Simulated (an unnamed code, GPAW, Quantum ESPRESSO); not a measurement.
# Bands by layer and vacuum level of monolayer T-SnSe2, part 4 of 9

Wanted: the bands by layer, the work function or ionisation potential, and valence spectra of monolayer T-SnSe2. Spin–orbit coupling is left out of the bands unless a step names it.

unnamed code, Quantum ESPRESSO 7.5 and GPAW 26.7.0; DFT, PBE, plane-wave PAW, default files, scalar-relativistic (the session's first sound run).

So far, gap on the k-mesh (eV): step 2 (the crystal that the slab is cut from) 0.725.

**5. Quantum ESPRESSO: self-consistent run**

This step: DFT, PBE, plane waves, ultrasoft GBRV pseudopotentials, scalar-relativistic (Quantum ESPRESSO 7.5).

The main run's cell is run in Quantum ESPRESSO, with other potentials, to see which digits hang on the program.

scf.in reads:

```
&control
  calculation = 'scf'
  prefix = 'pes'
  outdir = './tmp'
  pseudo_dir = './pp'
  tprnfor = .true.
/
&system
  ibrav = 0
  nat = 3
  ntyp = 2
  ecutwfc = 40.0
  ecutrho = 200.0
  occupations = 'smearing'
  nbnd = 21
  smearing = 'fd'
  degauss = 0.00147
/
&electrons
  conv_thr = 3e-09
  mixing_beta = 0.3
  electron_maxstep = 120
  mixing_mode = 'local-TF'
/
ATOMIC_SPECIES
Se 78.9710 se_pbe_v1.uspp.F.UPF
Sn 118.7100 sn_pbe_v1.4.uspp.F.UPF
CELL_PARAMETERS angstrom
 3.828682388 0.000000000 -0.000000000
 -1.914341194 3.315736211 0.000000000
 -0.000000000 0.000000000 18.055728000
ATOMIC_POSITIONS crystal
Se 0.333333333 0.666666667 0.588548654
Sn 0.000000000 -0.000000000 0.500000000
Se 0.666666667 0.333333333 0.411451346
K_POINTS automatic
12 12 1 0 0 0
```

The run is started by

```console
$ OMP_NUM_THREADS=1 mpirun -n 8 pw.x -nk 8 -in scf.in > scf.out
```

Output:

```text
Program PWSCF v.7.5 starts

     This program is part of the open-source Quantum ESPRESSO suite
     for quantum simulation of materials; please cite
         "P. Giannozzi et al., J. Phys.:Condens. Matter 21 395502 (2009);
         "P. Giannozzi et al., J. Phys.:Condens. Matter 29 465901 (2017);
         "P. Giannozzi et al., J. Chem. Phys. 152 154105 (2020);
          URL
     in publications or presentations arising from this work. More details at

     Parallel version (MPI & OpenMP), running on       8 processor cores
     Number of MPI processes:                 8
     Threads/MPI process:                     1

     MPI processes distributed on     1 nodes
     257723 MiB available memory on the printing compute node when the environment starts

     Current dimensions of program PWSCF are:
     Max number of different atomic species (ntypx) = 10
     Max number of k-points (npk) =  40000
     Max angular momentum in pseudopotentials (lmaxx) =  4
     Message from routine setup:
     using ibrav=0 with symmetry is DISCOURAGED, use correct ibrav instead

     K-points division:     npool     =       8
     Subspace diagonalization in iterative solution of the eigenvalue problem:
     a serial algorithm will be used

     G-vector sticks info
     --------------------
     sticks:   dense  smooth     PW     G-vecs:    dense   smooth      PW
     Sum         721     583    163                73917    52943    8493

     Using Slab Decomposition

     bravais-lattice index     =            0
     lattice parameter (alat)  =       7.2352  a.u.
     unit-cell volume          =    1546.8241 (a.u.)^3
     number of atoms/cell      =            3
     number of atomic types    =            2
     number of electrons       =        26.00
     number of Kohn-Sham states=           21
     kinetic-energy cutoff     =      40.0000  Ry
     charge density cutoff     =     200.0000  Ry
     scf convergence threshold =      3.0E-09
     mixing beta               =       0.3000
     number of iterations used =            8  local-TF  mixing
     Exchange-correlation=  SLA  PW   PBX  PBC
                           (   1   4   3   4   0   0   0)

     celldm(1)=   7.235161  celldm(2)=   0.000000  celldm(3)=   0.000000
     celldm(4)=   0.000000  celldm(5)=   0.000000  celldm(6)=   0.000000

     crystal axes: (cart. coord. in units of alat)
               a(1) = (   1.000000   0.000000  -0.000000 )
               a(2) = (  -0.500000   0.866025   0.000000 )
               a(3) = (  -0.000000   0.000000   4.715912 )

     reciprocal axes: (cart. coord. in units 2 pi/alat)
               b(1) = (  1.000000  0.577350  0.000000 )
               b(2) = ( -0.000000  1.154701 -0.000000 )
               b(3) = (  0.000000  0.000000  0.212048 )

     PseudoPot. # 1 for Se read from file:
     ./pp/se_pbe_v1.uspp.F.UPF
     Pseudo is Ultrasoft + core correction, Zval =  6.0
     Generated by new atomic code, or converted to UPF format
     Using radial grid of  877 points,  6 beta functions with:
                l(1) =   0
                l(2) =   0
                l(3) =   1
                l(4) =   1
                l(5) =   2
                l(6) =   2
     Q(r) pseudized with  8 coefficients,  rinner =    1.300   1.300   1.300
                                                       1.300   1.300

     PseudoPot. # 2 for Sn read from file:
     ./pp/sn_pbe_v1.4.uspp.F.UPF
     Pseudo is Ultrasoft + core correction, Zval = 14.0
     Generated by new atomic code, or converted to UPF format
     Using radial grid of  891 points,  6 beta functions with:
                l(1) =   0
                l(2) =   0
                l(3) =   1
                l(4) =   1
                l(5) =   2
                l(6) =   2
     Q(r) pseudized with  8 coefficients,  rinner =    1.350   1.350   1.350
                                                       1.350   1.350

     atomic species   valence    mass     pseudopotential
     Se                6.00    78.97100     Se( 1.00)
     Sn               14.00   118.71000     Sn( 1.00)

     12 Sym. Ops., with inversion, found

   Cartesian axes

     site n.     atom                  positions (alat units)
         1        Se     tau(   1) = (  -0.0000000   0.5773503   2.7755435  )
         2        Sn     tau(   2) = (   0.0000000   0.0000000   2.3579558  )
         3        Se     tau(   3) = (   0.5000000   0.2886751   1.9403682  )

     number of k points=    19  Fermi-Dirac smearing, width (Ry)=  0.0015
                       cart. coord. in units 2pi/alat
        k(    1) = (   0.0000000   0.0000000   0.0000000), wk =   0.0138889
        k(    2) = (   0.0000000   0.0962250   0.0000000), wk =   0.0833333
        k(    3) = (   0.0000000   0.1924501   0.0000000), wk =   0.0833333
        k(    4) = (   0.0000000   0.2886751   0.0000000), wk =   0.0833333
        k(    5) = (   0.0000000   0.3849002   0.0000000), wk =   0.0833333
        k(    6) = (   0.0000000   0.4811252   0.0000000), wk =   0.0833333
        k(    7) = (   0.0000000  -0.5773503   0.0000000), wk =   0.0416667
        k(    8) = (   0.0833333   0.1443376   0.0000000), wk =   0.0833333
        k(    9) = (   0.0833333   0.2405626   0.0000000), wk =   0.1666667
        k(   10) = (   0.0833333   0.3367877   0.0000000), wk =   0.1666667
        k(   11) = (   0.0833333   0.4330127   0.0000000), wk =   0.1666667
        k(   12) = (   0.0833333   0.5292377   0.0000000), wk =   0.1666667
        k(   13) = (   0.1666667   0.2886751   0.0000000), wk =   0.0833333
        k(   14) = (   0.1666667   0.3849002   0.0000000), wk =   0.1666667
        k(   15) = (   0.1666667   0.4811252   0.0000000), wk =   0.1666667
        k(   16) = (   0.1666667   0.5773503   0.0000000), wk =   0.0833333
        k(   17) = (   0.2500000   0.4330127   0.0000000), wk =   0.0833333
        k(   18) = (   0.2500000   0.5292377   0.0000000), wk =   0.1666667
        k(   19) = (   0.3333333   0.5773503   0.0000000), wk =   0.0277778

     Dense  grid:    73917 G-vectors     FFT dimensions: (  36,  36, 160)

     Smooth grid:    52943 G-vectors     FFT dimensions: (  30,  30, 144)

     Initial potential from superposition of free atoms

     starting charge      24.9998, renormalised to      26.0000

     negative rho (up, down):  2.090E-04 0.000E+00
     Starting wfcs are   17 randomized atomic wfcs +    4 random wfcs

[...]
Davidson diagonalization with overlap
     ethr =  2.64E-08,  avg # of iterations =  3.2

     negative rho (up, down):  3.933E-04 0.000E+00

     total energy              =    -246.51655389 Ry
     estimated scf accuracy    <       0.00000589 Ry

     iteration #  9     ecut=    40.00 Ry     beta= 0.30
     Davidson diagonalization with overlap
     ethr =  2.27E-08,  avg # of iterations =  2.4

     negative rho (up, down):  3.876E-04 0.000E+00

     total energy              =    -246.51655561 Ry
     estimated scf accuracy    <       0.00000047 Ry

     iteration # 10     ecut=    40.00 Ry     beta= 0.30
     Davidson diagonalization with overlap
     ethr =  1.81E-09,  avg # of iterations =  3.0

     negative rho (up, down):  3.548E-04 0.000E+00

     total energy              =    -246.51655547 Ry
     estimated scf accuracy    <       0.00000036 Ry

     iteration # 11     ecut=    40.00 Ry     beta= 0.30
     Davidson diagonalization with overlap
     ethr =  1.39E-09,  avg # of iterations =  3.1

     negative rho (up, down):  3.472E-04 0.000E+00

     total energy              =    -246.51655560 Ry
     estimated scf accuracy    <       0.00000010 Ry

     iteration # 12     ecut=    40.00 Ry     beta= 0.30
     Davidson diagonalization with overlap
     ethr =  4.01E-10,  avg # of iterations =  2.8

     negative rho (up, down):  3.328E-04 0.000E+00

     total energy              =    -246.51655564 Ry
     estimated scf accuracy    <       0.00000002 Ry

     iteration # 13     ecut=    40.00 Ry     beta= 0.30
     Davidson diagonalization with overlap
     ethr =  6.83E-11,  avg # of iterations =  4.3

     negative rho (up, down):  3.314E-04 0.000E+00

     total energy              =    -246.51655566 Ry
     estimated scf accuracy    <       0.00000001 Ry

     iteration # 14     ecut=    40.00 Ry     beta= 0.30
     Davidson diagonalization with overlap
     ethr =  4.54E-11,  avg # of iterations =  2.0

     negative rho (up, down):  3.304E-04 0.000E+00

     End of self-consistent calculation

          k = 0.0000 0.0000 0.0000 (  6663 PWs)   bands (ev):

   -22.9148 -22.9148 -22.8774 -22.8674 -22.8674 -15.2499 -13.9432  -7.4027
    -2.9159  -2.2111  -2.2111  -1.8264  -1.8264  -0.1715   1.3609   2.8654
     2.8654   3.7045   3.9161   4.7728   6.1241

          k = 0.0000 0.0962 0.0000 (  6633 PWs)   bands (ev):

   -22.9171 -22.9120 -22.8756 -22.8694 -22.8675 -15.1839 -13.8966  -7.4163
    -2.8998  -2.8312  -2.4450  -2.1932  -1.7615   0.2136   1.8031   2.6948
     3.0263   3.8732   3.9762   4.9290   6.0329

          k = 0.0000 0.1925 0.0000 (  6617 PWs)   bands (ev):

   -22.9244 -22.9050 -22.8752 -22.8694 -22.8670 -14.9908 -13.7677  -7.4933
    -3.9097  -3.0105  -2.8712  -2.7207  -1.7632   0.4788   2.1024   3.1800
     3.4017   4.0984   4.2841   5.2771   5.5944

          k = 0.0000 0.2887 0.0000 (  6581 PWs)   bands (ev):

   -22.9356 -22.8971 -22.8811 -22.8647 -22.8615 -14.6878 -13.5908  -7.7271
    -4.8476  -3.6510  -3.2998  -2.6173  -1.8560   0.0802   2.3279   3.7095
     3.7568   4.3511   4.8387   5.1460   5.7512

          k = 0.0000 0.3849 0.0000 (  6602 PWs)   bands (ev):

   -22.9478 -22.8921 -22.8864 -22.8594 -22.8533 -14.3128 -13.4265  -8.1454
    -5.5353  -4.0172  -3.6485  -2.5126  -1.9739  -0.4661   2.4163   3.6228
     3.9395   4.5307   5.0821   5.5903   6.2159

          k = 0.0000 0.4811 0.0000 (  6596 PWs)   bands (ev):

   -22.9570 -22.8903 -22.8900 -22.8536 -22.8472 -13.9435 -13.3516  -8.5645
    -5.9769  -4.0934  -3.8725  -2.4861  -2.0641  -0.8541   2.3685   3.5320
     3.9866   4.1401   5.8081   6.3416   6.9462

          k = 0.0000-0.5774 0.0000 (  6600 PWs)   bands (ev):

   -22.9605 -22.8913 -22.8900 -22.8512 -22.8449 -13.7530 -13.3664  -8.7386
    -6.1354  -4.0768  -3.9494  -2.5012  -2.0972  -0.9853   2.3319   3.5967
     3.8672   3.9899   6.7323   6.7810   7.0146

          k = 0.0833 0.1443 0.0000 (  6627 PWs)   bands (ev):

   -22.9213 -22.9078 -22.8727 -22.8723 -22.8670 -15.0543 -13.8088  -7.4610
    -3.4403  -3.2729  -2.8477  -2.1647  -1.9964   0.5164   2.3208   2.5863
     3.3942   4.1057   4.1270   5.1935   5.7432

          k = 0.0833 0.2406 0.0000 (  6606 PWs)   bands (ev):

[...]
3.7053   4.3878   4.5890   5.3521   5.6301

          k = 0.0833 0.3368 0.0000 (  6591 PWs)   bands (ev):

[...]
3.8220   4.6459   5.0324   5.3732   6.0194

          k = 0.0833 0.4330 0.0000 (  6608 PWs)   bands (ev):

[...]
3.8895   4.4647   5.5033   6.0372   6.6107

          k = 0.0833 0.5292 0.0000 (  6608 PWs)   bands (ev):

[...]
3.8258   4.1165   6.3360   6.8286   7.3187

          k = 0.1667 0.2887 0.0000 (  6601 PWs)   bands (ev):

[...]
3.8396   4.8251   4.9674   5.5149   5.9178

          k = 0.1667 0.3849 0.0000 (  6611 PWs)   bands (ev):

[...]
4.0789   4.9678   5.4226   5.8834   6.2718

          k = 0.1667 0.4811 0.0000 (  6614 PWs)   bands (ev):

[...]
4.0741   4.7476   6.0862   6.5966   7.1192

          k = 0.1667 0.5774 0.0000 (  6612 PWs)   bands (ev):

   -22.9488 -22.9014 -22.8846 -22.8573 -22.8460 -13.6339 -13.3301  -8.7647
    -5.9046  -4.8070  -4.3118  -2.6424  -2.4663  -0.2230   3.3202   3.4726
     3.9556   4.6243   6.9462   6.9713   7.2333

          k = 0.2500 0.4330 0.0000 (  6597 PWs)   bands (ev):

   -22.9403 -22.9068 -22.8795 -22.8657 -22.8462 -13.8327 -13.2916  -8.5678
    -5.5833  -5.0822  -4.2058  -2.9815  -2.2842   0.1523   3.0094   3.7681
     4.4388   5.7332   5.7387   6.1421   6.6012

          k = 0.2500 0.5292 0.0000 (  6608 PWs)   bands (ev):

   -22.9378 -22.9122 -22.8775 -22.8638 -22.8468 -13.5640 -13.3066  -8.7802
    -5.6314  -5.2217  -4.6357  -2.8044  -2.4443   0.0309   3.2539   3.6219
     4.5812   5.6284   6.6858   6.8186   7.1195

          k = 0.3333 0.5774 0.0000 (  6597 PWs)   bands (ev):

   -22.9253 -22.9253 -22.8699 -22.8699 -22.8477 -13.3866 -13.3866  -8.8433
    -5.3881  -5.3881  -5.0223  -2.6257  -2.6257   0.0350   3.4652   3.4652
     4.8220   6.3848   6.9777   6.9777   7.0149

     the Fermi energy is    -1.3570 ev

!    total energy              =    -246.51655565 Ry
     estimated scf accuracy    <          1.9E-09 Ry
     smearing contrib. (-TS)   =      -0.00000000 Ry
     internal energy E=F+TS    =    -246.51655565 Ry

     The total energy is F=E-TS. E is the sum of the following terms:
     one-electron contribution =    -687.87392829 Ry
     hartree contribution      =     351.07130273 Ry
     xc contribution           =    -102.43841787 Ry
     ewald contribution        =     192.72448778 Ry

     convergence has been achieved in  14 iterations

     negative rho (up, down):  3.304E-04 0.000E+00

     Forces acting on atoms (cartesian axes, Ry/au):

     atom    1 type  1   force =     0.00000000    0.00000000    0.00355259
     atom    2 type  2   force =     0.00000000    0.00000000    0.00000000
     atom    3 type  1   force =     0.00000000    0.00000000   -0.00355259

     Total force =     0.005024     Total SCF correction =     0.000034

     XML data file, charge density, pseudopotentials, collected wavefunctions

     Called by init_run:

     Called by electrons:

     Called by c_bands:

     Called by *egterg:

     Called by h_psi:

     General routines

     Parallel routines

=------------------------------------------------------------------------------=
   JOB DONE.
=------------------------------------------------------------------------------=
```

This step gave:

```yaml
free_energy: -3354.0286 eV
fermi_energy: -1.357 eV
gap_on_the_k_mesh: 0.7762 eV
```

**6. Quantum ESPRESSO: planar potential**

pp.x writes the bare plus Hartree potential and average.x takes its planar mean, whose flat part in the vacuum is the vacuum level.

pp.in reads:

```
&inputpp
  prefix = 'pes'
  outdir = './tmp'
  filplot = 'v.dat'
  plot_num = 11
/
```

average.in reads:

```
1
v.dat
1.0
400
3
3.779
```

The run is started by

```console
$ OMP_NUM_THREADS=1 pp.x -in pp.in > pp.out
$ OMP_NUM_THREADS=1 average.x < average.in > average.out
```

Output:

```text
[banner, memory and clock lines left out]
Program POST-PROC v.7.5 starts

          URL

     ./tmp/pes.save/

     IMPORTANT: XC functional enforced from input :
     Exchange-correlation= PBE
                           (   1   4   3   4   0   0   0)
     Any further DFT definition will be discarded
     Please, verify this is what you really want

     G-vector sticks info

     negative rho (up, down):  3.304E-04 0.000E+00

     Calling punch_plot, plot_num =  11
     Writing data to file  v.dat
     Message from routine chdens:
     namelist plot not found or invalid, exiting
```

This step gave:

| Property | Result |
| --- | --- |
| ionisation potential, upper face | 5.982 eV |
| upper vacuum level less the lowest empty level (Kohn–Sham affinity) | 5.206 eV |
| ionisation potential, lower face | 5.982 eV |

From the valence-band maximum. The planar mean, electrostatic potential by z:

```
z (Å)  planar mean, electrostatic potential (eV)
  0.0                                       5.98
  0.5                                       5.98
  1.0                                       5.98
  1.5                                       5.98
  2.0                                       5.98
  2.5                                       5.98
  3.0                                       5.98
  3.5                                       5.98
  4.0                                       5.98
  4.5                                       5.98
  5.0                                       5.95
  5.5                                       5.85
  6.0                                       5.39
  6.5                                       3.37
  7.0                                      -4.50
  7.5                                      -10.5
  8.0                                      -4.71
  8.5                                      -6.64
  9.0                                      -11.1
  9.5                                      -7.33
 10.0                                      -4.20
 10.5                                      -10.3
 11.0                                      -5.68
 11.5                                       2.91
 12.0                                       5.28
 12.5                                       5.82
 13.0                                       5.95
 13.5                                       5.97
 14.0                                       5.98
 14.5                                       5.98
 15.0                                       5.98
 15.5                                       5.98
 16.0                                       5.98
 16.5                                       5.98
 17.0                                       5.98
 17.5                                       5.98
 18.0                                       5.98
```

[end of part 4 of 9]

[Logs are printed without paths, hosts, clocks, repeated set-up lines and the standing remarks that a program may print on its own settings, such as how far it seeks lower states.]

[Hosts, paths, dates, database ids (printed as entryN), source tags and the programs' standing remarks are cut or masked in the printed files.]

[Maps of the electrostatic potential energy from the unnamed code leave out the sawtooth potential of an applied field or a dipole correction, so their vacuum need not be flat; work functions include it.]
